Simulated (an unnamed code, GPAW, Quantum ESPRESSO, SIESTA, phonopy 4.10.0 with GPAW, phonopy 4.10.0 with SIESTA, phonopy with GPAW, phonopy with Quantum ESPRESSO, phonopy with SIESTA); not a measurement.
# KTaO3 (Pm-3m): modes at Γ in several programs, part 2 of 2

Is this structure of KTaO3 (Pm-3m) stable at the zone centre, and do the programs agree?

Quantum ESPRESSO 7.5; DFT PBE, plane waves, GBRV ultrasoft pseudopotentials (first level; the others are named where they enter).

So far, highest optical zone-centre mode (no LO-TO term) (cm⁻¹): step 5 (from forces to phonons, Quantum ESPRESSO PBE (own cell)) 509.

### 7. Displaced cells, GPAW PBE (own cell)

Level of this step: DFT PBE, scalar-relativistic, plane waves, GPAW PAW setups (GPAW).

Input file forces.py:

```python
import os
import numpy as np
from ase.io import read, write
from gpaw import GPAW, PW, FermiDirac
from glob import glob
from ase.parallel import parprint, world

def calculator(label):
    return GPAW(mode=PW(650), xc='PBE', kpts={'size': (6, 6, 6), 'gamma': True}, occupations=FermiDirac(0.01),
                convergence={'forces': 1e-4, 'density': 1e-7}, maxiter=200, txt=label + '.txt')

forces = []
for name in sorted(glob('POSCAR-*')):
    atoms = read(name, format='vasp')
    atoms.calc = calculator(name.replace('POSCAR', 'disp'))
    forces.append(atoms.get_forces())
    parprint(name, 'energy', round(atoms.get_potential_energy(), 6), 'eV  largest force', round(float(abs(forces[-1]).max()), 5), 'eV/A', flush=True)
if world.rank == 0:
    np.save('forces.npy', np.array(forces))
```

Input file POSCAR:

```
K  Ta O 
 1.0000000000000000
     4.0296736999999982    0.0000000000000000    0.0000000000000000
     0.0000000000000000    4.0296736999999982    0.0000000000000000
     0.0000000000000000    0.0000000000000000    4.0296736999999982
 K   Ta  O  
   1   1   3
Direct
  0.5000000000000000  0.5000000000000000  0.5000000000000000
  0.0000000000000000  0.0000000000000000  0.0000000000000000
  0.5000000000000000  0.0000000000000000  0.0000000000000000
  0.0000000000000000  0.5000000000000000  0.0000000000000000
  0.0000000000000000  0.0000000000000000  0.5000000000000000
```

Input file displace.py:

```python
import phonopy
from phonopy.interface.calculator import read_crystal_structure, write_supercells_with_displacements

cell, info = read_crystal_structure('POSCAR', interface_mode='vasp')
ph = phonopy.Phonopy(cell, supercell_matrix=[1, 1, 1], primitive_matrix='P')
ph.generate_displacements(distance=0.02)
write_supercells_with_displacements('vasp', ph.supercell, ph.supercells_with_displacements)
ph.save('phonopy_disp.yaml')
print(len(ph.supercells_with_displacements), 'displaced supercells of', len(ph.supercell), 'atoms')
```

On the command line:

```bash
$ python displace.py
$ mpirun -n 4 gpaw python forces.py
```

The program printed:

```text
POSCAR-001 energy -39.881253 eV  largest force 0.07397 eV/A
POSCAR-002 energy -39.881744 eV  largest force 0.04383 eV/A
POSCAR-003 energy -39.88056 eV  largest force 0.13807 eV/A
```

Worked out from the results:

```yaml
net_force_left_over_by_displaced_cell: 3.00e-5, 0, 0.00207 eV/Å
```

The largest force components lie between 0.044 and 0.14 eV/Å. The forces are taken at 650 eV, well under the cutoff of the relaxation, so they carry a larger basis error.

### 8. Force constants by phonopy, GPAW PBE (own cell)

Input file phonons.py:

```python
import numpy as np
import phonopy

ph = phonopy.load('phonopy_disp.yaml', produce_fc=False, is_nac=False)
f = np.load('forces.npy')
ph.forces = f - f.mean(axis=1, keepdims=True)
ph.produce_force_constants()
ph.symmetrize_force_constants()
ph.run_qpoints([[0, 0, 0]])
print('THz', np.round(ph.qpoints.frequencies[0], 3))
ph.set_irreps([0, 0, 0], degeneracy_tolerance=0.05)
ph.show_irreps()
```

On the command line:

```bash
$ python phonons.py
```

The program printed:

```text
THz [-0.718 -0.718 -0.718 -0.    -0.     0.     5.274  5.274  5.274  7.629
  7.629  7.629 15.161 15.161 15.161]

-------------------------------
  Irreducible representations
-------------------------------
q-point: [0. 0. 0.]
Point group: m-3m
Point group at q-point: m-3m

Original rotation matrices:

     1         2         3         4         5         6
 --------  --------  --------  --------  --------  --------
  1  0  0  -1  0  0   0 -1  0   0  1  0  -1  0  0   1  0  0
  0  1  0   0 -1  0   1  0  0  -1  0  0   0 -1  0   0  1  0
  0  0  1   0  0 -1   0  0  1   0  0 -1   0  0  1   0  0 -1

     7         8         9        10        11        12
 --------  --------  --------  --------  --------  --------
  0  1  0   0 -1  0   1  0  0  -1  0  0   0 -1  0   0  1  0
 -1  0  0   1  0  0   0 -1  0   0  1  0  -1  0  0   1  0  0
  0  0  1   0  0 -1   0  0 -1   0  0  1   0  0 -1   0  0  1

    13        14        15        16        17        18
 --------  --------  --------  --------  --------  --------
 -1  0  0   1  0  0   0  1  0   0 -1  0   0  0  1   0  0 -1
  0  1  0   0 -1  0   1  0  0  -1  0  0   1  0  0  -1  0  0
  0  0 -1   0  0  1   0  0 -1   0  0  1   0  1  0   0 -1  0

    19        20        21        22        23        24
 --------  --------  --------  --------  --------  --------
  0  0  1   0  0 -1   0  0  1   0  0 -1   0  0  1   0  0 -1
  0 -1  0   0  1  0  -1  0  0   1  0  0   0  1  0   0 -1  0
  1  0  0  -1  0  0   0 -1  0   0  1  0  -1  0  0   1  0  0

    25        26        27        28        29        30
 --------  --------  --------  --------  --------  --------
  0  0 -1   0  0  1   0  0 -1   0  0  1   0  0 -1   0  0  1
  1  0  0  -1  0  0   0 -1  0   0  1  0  -1  0  0   1  0  0
  0 -1  0   0  1  0  -1  0  0   1  0  0   0  1  0   0 -1  0

    31        32        33        34        35        36
 --------  --------  --------  --------  --------  --------
  0  0 -1   0  0  1   0  1  0   0 -1  0   1  0  0  -1  0  0
[...]
37        38        39        40        41        42
 --------  --------  --------  --------  --------  --------
[...]
43        44        45        46        47        48
 --------  --------  --------  --------  --------  --------
[...]
Transformation matrix:

 1.000  0.000  0.000
 0.000  1.000  0.000
 0.000  0.000  1.000

Rotation matrices after transformation matrix:

     E         i        C4        S4       C4^2       sgh
 --------  --------  --------  --------  --------  --------
[...]
C4        S4       C4^2       sgh       C2        sgd
 --------  --------  --------  --------  --------  --------
[...]
C4^2       sgh       C2        sgd       C3        S6
 --------  --------  --------  --------  --------  --------
[...]
C2        sgd       C3        S6        C4        S4
 --------  --------  --------  --------  --------  --------
[...]
C3        S6        C2        sgd       C3        S6
 --------  --------  --------  --------  --------  --------
[...]
C4        S4        C3        S6        C4        S4
 --------  --------  --------  --------  --------  --------
[...]
0  1  0   0 -1  0   0  0  1   0  0 -1   0  0  1   0  0 -1
  1  0  0  -1  0  0   1  0  0  -1  0  0   0 -1  0   0  1  0

    C3        S6        C2        sgd       C3        S6
 --------  --------  --------  --------  --------  --------
  0 -1  0   0  1  0  -1  0  0   1  0  0   0 -1  0   0  1  0
  0  0  1   0  0 -1   0  0  1   0  0 -1   0  0 -1   0  0  1
 -1  0  0   1  0  0   0  1  0   0 -1  0   1  0  0  -1  0  0

    C2        sgd       C3        S6        C4        S4
 --------  --------  --------  --------  --------  --------
 -1  0  0   1  0  0   0  1  0   0 -1  0   1  0  0  -1  0  0
  0  0 -1   0  0  1   0  0 -1   0  0  1   0  0 -1   0  0  1
  0 -1  0   0  1  0  -1  0  0   1  0  0   0  1  0   0 -1  0

Character table:

  1 (  -0.718): T1u
    ( 3,   0.0) ( 3, 180.0) ( 1,   0.0) ( 1, 180.0) ( 1, 180.0) ( 1,   0.0)
    ( 1,   0.0) ( 1, 180.0) ( 1, 180.0) ( 1,   0.0) ( 1, 180.0) ( 1,   0.0)
    ( 1, 180.0) ( 1,   0.0) ( 1, 180.0) ( 1,   0.0) ( 0,   0.0) ( 0,   0.0)
    ( 1, 180.0) ( 1,   0.0) ( 0,   0.0) ( 0,   0.0) ( 1,   0.0) ( 1, 180.0)
    ( 0,   0.0) ( 0,   0.0) ( 1, 180.0) ( 1,   0.0) ( 0,   0.0) ( 0,   0.0)
    ( 1,   0.0) ( 1, 180.0) ( 0,   0.0) ( 0,   0.0) ( 1,   0.0) ( 1, 180.0)
    ( 0,   0.0) ( 0,   0.0) ( 1, 180.0) ( 1,   0.0) ( 0,   0.0) ( 0,   0.0)
    ( 1, 180.0) ( 1,   0.0) ( 0,   0.0) ( 0,   0.0) ( 1,   0.0) ( 1, 180.0)

  4 (  -0.000): T1u
    ( 3,   0.0) ( 3, 180.0) ( 1,   0.0) ( 1, 180.0) ( 1, 180.0) ( 1,   0.0)
    ( 1,   0.0) ( 1, 180.0) ( 1, 180.0) ( 1,   0.0) ( 1, 180.0) ( 1,   0.0)
    ( 1, 180.0) ( 1,   0.0) ( 1, 180.0) ( 1,   0.0) ( 0,   0.0) ( 0,   0.0)
    ( 1, 180.0) ( 1,   0.0) ( 0,   0.0) ( 0,   0.0) ( 1,   0.0) ( 1, 180.0)
    ( 0,   0.0) ( 0,   0.0) ( 1, 180.0) ( 1,   0.0) ( 0,   0.0) ( 0,   0.0)
    ( 1,   0.0) ( 1, 180.0) ( 0,   0.0) ( 0,   0.0) ( 1,   0.0) ( 1, 180.0)
    ( 0,   0.0) ( 0,   0.0) ( 1, 180.0) ( 1,   0.0) ( 0,   0.0) ( 0,   0.0)
    ( 1, 180.0) ( 1,   0.0) ( 0,   0.0) ( 0,   0.0) ( 1,   0.0) ( 1, 180.0)

  7 (   5.274): T1u
[...]
10 (   7.629): T2u
[...]
13 (  15.161): T1u
    ( 3,   0.0) ( 3, 180.0) ( 1,   0.0) ( 1, 180.0) ( 1, 180.0) ( 1,   0.0)
    ( 1,   0.0) ( 1, 180.0) ( 1, 180.0) ( 1,   0.0) ( 1, 180.0) ( 1,   0.0)
    ( 1, 180.0) ( 1,   0.0) ( 1, 180.0) ( 1,   0.0) ( 0,   0.0) ( 0,   0.0)
    ( 1, 180.0) ( 1,   0.0) ( 0,   0.0) ( 0,   0.0) ( 1,   0.0) ( 1, 180.0)
    ( 0,   0.0) ( 0,   0.0) ( 1, 180.0) ( 1,   0.0) ( 0,   0.0) ( 0,   0.0)
    ( 1,   0.0) ( 1, 180.0) ( 0,   0.0) ( 0,   0.0) ( 1,   0.0) ( 1, 180.0)
    ( 0,   0.0) ( 0,   0.0) ( 1, 180.0) ( 1,   0.0) ( 0,   0.0) ( 0,   0.0)
    ( 1, 180.0) ( 1,   0.0) ( 0,   0.0) ( 0,   0.0) ( 1,   0.0) ( 1, 180.0)
```

Worked out from the results:

```
highest optical zone-centre mode (no LO-TO term) : 505.7 cm⁻¹
lowest optical zone-centre mode                  : -23.95 cm⁻¹
```

No LO-TO term; unit eigenvectors of the mass-weighted matrix. The modes at Γ (shares of kinetic energy by element, %) (negative means imaginary):

| mode | frequency (cm⁻¹) | symmetry | K % | Ta % | O % |
| --- | --- | --- | --- | --- | --- |
| 1 | -23.9 | T1u | 3 | 26 | 71 |
| 2 | -23.9 | T1u | 3 | 26 | 71 |
| 3 | -23.9 | T1u | 3 | 26 | 71 |
| 4 | 0.0 | T1u | 15 | 68 | 18 |
| 5 | 0.0 | T1u | 15 | 68 | 18 |
| 6 | 0.0 | T1u | 15 | 68 | 18 |
| 7 | 175.9 | T1u | 83 | 6 | 11 |
| 8 | 175.9 | T1u | 83 | 6 | 11 |
| 9 | 175.9 | T1u | 83 | 6 | 11 |
| 10 | 254.5 | T2u | 0 | 0 | 100 |
| 11 | 254.5 | T2u | 0 | 0 | 100 |
| 12 | 254.5 | T2u | 0 | 0 | 100 |
| 13 | 505.7 | T1u | 0 | 0 | 100 |
| 14 | 505.7 | T1u | 0 | 0 | 100 |
| 15 | 505.7 | T1u | 0 | 0 | 100 |

Displacements in mode 3 (-23.9 cm⁻¹), the largest set to 1:
```
K1   0.02 -0.05  0.20
Ta2 -0.03  0.07 -0.30
O3   0.09 -0.23  0.93
O4   0.08 -0.25  0.93
O5   0.08 -0.23  1.00
```

Displacements in mode 7 (175.9 cm⁻¹), the largest set to 1:
```
K1   0.03  1.00 -0.63
Ta2  0.00 -0.13  0.08
O3  -0.01 -0.33  0.21
O4  -0.01 -0.32  0.21
O5  -0.01 -0.33  0.20
```

The highest optical mode goes from 509 cm⁻¹ in the first level to 506 cm⁻¹, in a cell 0.2 % larger, which alone would push it that way.

### 9. Side by side: Quantum ESPRESSO PBE GBRV ultrasoft 45 (own cell) and GPAW PBE 650 (own cell)

Both runs label their modes, so like is set beside like.

Numbers from this step:

```yaml
root_mean_square_difference: 10.17 cm⁻¹
largest_difference: 18.3 cm⁻¹
```

Optical modes, paired by symmetry label. Frequencies side by side, by row:

| q (reciprocal lattice) | mode | Quantum ESPRESSO PBE GBRV ultrasoft 45 (own cell) (cm⁻¹) | GPAW PBE 650 (own cell) (cm⁻¹) |
| --- | --- | --- | --- |
| 0 0 0 | 1 | -42.25 | -23.95 |
| 0 0 0 | 2 | -42.25 | -23.95 |
| 0 0 0 | 3 | -42.25 | -23.95 |
| 0 0 0 | 7 | 178.2 | 175.9 |
| 0 0 0 | 8 | 178.2 | 175.9 |
| 0 0 0 | 9 | 178.2 | 175.9 |
| 0 0 0 | 10 | 262.3 | 254.5 |
| 0 0 0 | 11 | 262.3 | 254.5 |
| 0 0 0 | 12 | 262.3 | 254.5 |
| 0 0 0 | 13 | 509.3 | 505.7 |
| 0 0 0 | 14 | 509.3 | 505.7 |
| 0 0 0 | 15 | 509.3 | 505.7 |

The largest difference on the solved modes is 18.3 cm⁻¹, 3.6 % of the first level's highest frequency, on a mode that goes from 42i to 24i cm⁻¹.

### 10. Forces on displaced atoms, SIESTA PBE TZP

Strictly confined atomic orbitals (TZP) keep the basis small; forces then carry an error of the basis and a ripple from the real-space grid.

This step: DFT PBE, numerical atomic orbitals (TZP), PseudoDojo norm-conserving pseudopotentials converted to PSML (SIESTA 5.4.2).

Input file forces.py:

```python
import os
import numpy as np
from ase.io import read, write
from ase.units import Rydberg
from ase.calculators.siesta import Siesta
from ase.calculators.siesta.parameters import Species
from glob import glob

def calculator(label):
    return Siesta(label='siesta', directory=label, command='mpirun -n 4 siesta < PREFIX.fdf > PREFIX.out', xc='PBE', basis_set='TZP',
                  energy_shift=0.02 * Rydberg, mesh_cutoff=800 * Rydberg, spin='non-polarized', pseudo_path=os.path.abspath('pseudo'), symlink_pseudos=True,
                  species=[Species(symbol=e, basis_set='TZP', pseudopotential=e + '.psml') for e in ['K', 'Ta', 'O']],
                  fdf_arguments={'kgrid.MonkhorstPack': ['6 0 0 0.0', '0 6 0 0.0', '0 0 6 0.0'], 'SCF.DM.Tolerance': 1e-6, 'MaxSCFIterations': 200, 'SCF.MustConverge': True,
                                 'ElectronicTemperature': '0.01 eV', 'SCF.Mixer.Weight': 0.2, 'SCF.Mixer.History': 8, 'Diag.ParallelOverK': True,
                                 'Grid.CellSampling': ['0.5 0.5 0.0', '0.5 0.0 0.5', '0.0 0.5 0.5']})

forces = []
for name in sorted(glob('POSCAR-*')):
    atoms = read(name, format='vasp')
    atoms.calc = calculator(name.replace('POSCAR', 'disp'))
    forces.append(atoms.get_forces())
    print(name, 'energy', round(atoms.get_potential_energy(), 6), 'eV  largest force', round(float(abs(forces[-1]).max()), 5), 'eV/A', flush=True)
np.save('forces.npy', np.array(forces))
```

Input file POSCAR:

```
K  Ta O 
 1.0000000000000000
     4.0268018000000021    0.0000000000000000    0.0000000000000000
     0.0000000000000000    4.0268018000000021    0.0000000000000000
     0.0000000000000000    0.0000000000000000    4.0268018000000021
 K   Ta  O  
   1   1   3
Direct
  0.5000000000000000  0.5000000000000000  0.5000000000000000
  0.0000000000000000  0.0000000000000000  0.0000000000000000
  0.5000000000000000  0.0000000000000000  0.0000000000000000
  0.0000000000000000  0.5000000000000000  0.0000000000000000
  0.0000000000000000  0.0000000000000000  0.5000000000000000
```

displace.py is that of step 7.

On the command line:

```bash
$ python displace.py
$ python forces.py
```

The program printed:

```text
POSCAR-001 energy -3941.624478 eV  largest force 0.08425 eV/A
POSCAR-002 energy -3941.625754 eV  largest force 0.08123 eV/A
POSCAR-003 energy -3941.624075 eV  largest force 0.10484 eV/A
```

Numbers from this step:

- net force left over, by displaced cell: 2.00e-4, 0.0028, 2.00e-5 eV/Å

The largest force components lie between 0.081 and 0.10 eV/Å.

### 11. Force constants by phonopy, SIESTA PBE TZP

phonons.py is that of step 8.

On the command line:

```bash
$ python phonons.py
```

The program printed:

```text
THz [-5.06  -5.06  -5.06  -0.    -0.     0.     5.642  5.642  5.642  8.09
  8.09   8.09  14.782 14.782 14.782]

-------------------------------
  Irreducible representations
-------------------------------
q-point: [0. 0. 0.]
Point group: m-3m
Point group at q-point: m-3m

Original rotation matrices:

     1         2         3         4         5         6
 --------  --------  --------  --------  --------  --------
  1  0  0  -1  0  0   0 -1  0   0  1  0  -1  0  0   1  0  0
  0  1  0   0 -1  0   1  0  0  -1  0  0   0 -1  0   0  1  0
  0  0  1   0  0 -1   0  0  1   0  0 -1   0  0  1   0  0 -1

     7         8         9        10        11        12
 --------  --------  --------  --------  --------  --------
[...]
13        14        15        16        17        18
 --------  --------  --------  --------  --------  --------
[...]
37        38        39        40        41        42
[...]
43        44        45        46        47        48
[...]
Transformation matrix:

 1.000  0.000  0.000
 0.000  1.000  0.000
[...]
C2        sgd       C3        S6        C4        S4
[...]
C3        S6        C2        sgd       C3        S6
[...]
C4        S4        C3        S6        C4        S4
[...]
C3        S6        C2        sgd       C3        S6
 --------  --------  --------  --------  --------  --------
[...]
C2        sgd       C3        S6        C4        S4
 --------  --------  --------  --------  --------  --------
[...]
0  0 -1   0  0  1   0  0 -1   0  0  1   0  0 -1   0  0  1
  0 -1  0   0  1  0  -1  0  0   1  0  0   0  1  0   0 -1  0

Character table:

  1 (  -5.060): T1u
    ( 3,   0.0) ( 3, 180.0) ( 1,   0.0) ( 1, 180.0) ( 1, 180.0) ( 1,   0.0)
    ( 1,   0.0) ( 1, 180.0) ( 1, 180.0) ( 1,   0.0) ( 1, 180.0) ( 1,   0.0)
    ( 1, 180.0) ( 1,   0.0) ( 1, 180.0) ( 1,   0.0) ( 0,   0.0) ( 0,   0.0)
[...]
4 (  -0.000): T1u
[...]
7 (   5.642): T1u
[...]
10 (   8.090): T2u
[...]
13 (  14.782): T1u
[...]
( 0,   0.0) ( 0,   0.0) ( 1, 180.0) ( 1,   0.0) ( 0,   0.0) ( 0,   0.0)
    ( 1, 180.0) ( 1,   0.0) ( 0,   0.0) ( 0,   0.0) ( 1,   0.0) ( 1, 180.0)
```

Numbers from this step:

| Item | Value |
| --- | --- |
| highest optical zone-centre mode (no LO-TO term) | 493.1 cm⁻¹ |
| lowest optical zone-centre mode | -168.8 cm⁻¹ |

No LO-TO term; unit eigenvectors of the mass-weighted matrix. Modes at Γ, with each element's share of the kinetic energy (negative means imaginary):

| mode | frequency (cm⁻¹) | symmetry | K % | Ta % | O % |
| --- | --- | --- | --- | --- | --- |
| 1 | -168.8 | T1u | 2 | 25 | 74 |
| 2 | -168.8 | T1u | 2 | 25 | 74 |
| 3 | -168.8 | T1u | 2 | 25 | 74 |
| 4 | 0.0 | T1u | 15 | 68 | 18 |
| 5 | 0.0 | T1u | 15 | 68 | 18 |
| 6 | 0.0 | T1u | 15 | 68 | 18 |
| 7 | 188.2 | T1u | 84 | 8 | 8 |
| 8 | 188.2 | T1u | 84 | 8 | 8 |
| 9 | 188.2 | T1u | 84 | 8 | 8 |
| 10 | 269.9 | T2u | 0 | 0 | 100 |
| 11 | 269.9 | T2u | 0 | 0 | 100 |
| 12 | 269.9 | T2u | 0 | 0 | 100 |
| 13 | 493.1 | T1u | 0 | 0 | 100 |
| 14 | 493.1 | T1u | 0 | 0 | 100 |
| 15 | 493.1 | T1u | 0 | 0 | 100 |

Displacements in mode 2 (-168.8 cm⁻¹), the largest set to 1:
```
K1   0.00 -0.01  0.13
Ta2  0.00  0.01 -0.25
O3   0.00 -0.04  0.74
O4   0.00 -0.06  0.74
O5   0.00 -0.04  1.00
```

Displacements in mode 15 (493.1 cm⁻¹), the largest set to 1:
```
K1   0.00  0.00  0.00
Ta2  0.00  0.02  0.02
O3   0.00 -0.63 -0.63
O4   0.00  0.99 -0.63
O5   0.00 -0.63  1.00
```

The highest optical mode goes from 509 cm⁻¹ in the first level to 493 cm⁻¹ in the same cell.

### 12. Side by side: Quantum ESPRESSO PBE GBRV ultrasoft 45 (own cell) and SIESTA PBE TZP

Worked out from the results:

```
root-mean-square difference : 64.1 cm⁻¹
largest difference          : 126.5 cm⁻¹
```

Optical modes, paired by symmetry label. Frequencies side by side, by row:

| q (reciprocal lattice) | mode | Quantum ESPRESSO PBE GBRV ultrasoft 45 (own cell) (cm⁻¹) | SIESTA PBE TZP (cm⁻¹) |
| --- | --- | --- | --- |
| 0 0 0 | 1 | -42.25 | -168.8 |
| 0 0 0 | 2 | -42.25 | -168.8 |
| 0 0 0 | 3 | -42.25 | -168.8 |
| 0 0 0 | 7 | 178.2 | 188.2 |
| 0 0 0 | 8 | 178.2 | 188.2 |
| 0 0 0 | 9 | 178.2 | 188.2 |
| 0 0 0 | 10 | 262.3 | 269.9 |
| 0 0 0 | 11 | 262.3 | 269.9 |
| 0 0 0 | 12 | 262.3 | 269.9 |
| 0 0 0 | 13 | 509.3 | 493.1 |
| 0 0 0 | 14 | 509.3 | 493.1 |
| 0 0 0 | 15 | 509.3 | 493.1 |

The largest difference on the solved modes is 126.5 cm⁻¹, 25 % of the first level's highest frequency, on a mode that goes from 42i to 169i cm⁻¹.

### 13. All levels side by side

Results are set side by side.

Optical modes at the zone centre, no LO-TO term. Levels:

| level | volume (Å³/atom) | highest (cm⁻¹) | median (cm⁻¹) | lowest optical (cm⁻¹) | imaginary modes |
| --- | --- | --- | --- | --- | --- |
| Quantum ESPRESSO PBE GBRV ultrasoft 45 (own cell) | 13.06 | 509.3 | 220.2 | -42.2 | 3 |
| GPAW PBE 650 (own cell) | 13.09 | 505.7 | 215.2 | -23.9 | 3 |
| SIESTA PBE TZP | 13.06 | 493.1 | 229 | -168.8 | 3 |

The highest mode spans 493.1 to 509.3 cm⁻¹ over the rows.

### 14. Results

| Property | Result |
| --- | --- |
| space group after relaxation | Pm-3m |
| highest and lowest optical mode, Quantum ESPRESSO PBE GBRV ultrasoft 45 (own cell) | 509 and -42 cm⁻¹ |
| highest and lowest optical mode, GPAW PBE 650 (own cell) | 506 and -24 cm⁻¹ |
| highest and lowest optical mode, SIESTA PBE TZP | 493 and -169 cm⁻¹ |
| highest optical zone-centre mode (no LO-TO term) (first level) | 509.3 cm⁻¹ |

In words: With Quantum ESPRESSO PBE the optical modes of KTaO3 at the zone centre run from 42i to 509 cm⁻¹, so the structure is a saddle point at this level. Without the LO-TO term the highest polar mode is the transverse one. In the first level's cell, SIESTA PBE TZP misses Quantum ESPRESSO PBE GBRV ultrasoft 45 by 13 % of its highest frequency (root mean square). Each in its own relaxed cell, GPAW PBE 650 misses Quantum ESPRESSO PBE GBRV ultrasoft 45 by 2.0 % of its highest frequency (root mean square). GPAW PBE 650 (own cell) and SIESTA PBE TZP stand 14 % apart by the same measure. Imaginary modes count as negative numbers here; near zero a small change of the force constants moves a frequency far, so these shares overstate differences in soft modes and another measure could rank the levels otherwise. Every level has imaginary modes at the zone centre, so this structure is a saddle point. No LO-TO term was added to the displaced-cell results, so polar modes near Γ lack their splitting. These are harmonic frequencies at zero temperature: anharmonic shifts and linewidths and thermal expansion are left out. Spin-orbit coupling is left out, which can matter for the heavy elements here.

[Host names and launcher messages were left out of these logs when they were recorded.]

[Logs are printed without paths, hosts, clocks, repeated set-up lines and the standing remarks that a program may print on its own settings, such as how far it seeks lower states.]

[Hosts, paths, dates, database ids (printed as entryN), source tags and the programs' standing remarks are cut or masked in the printed files.]
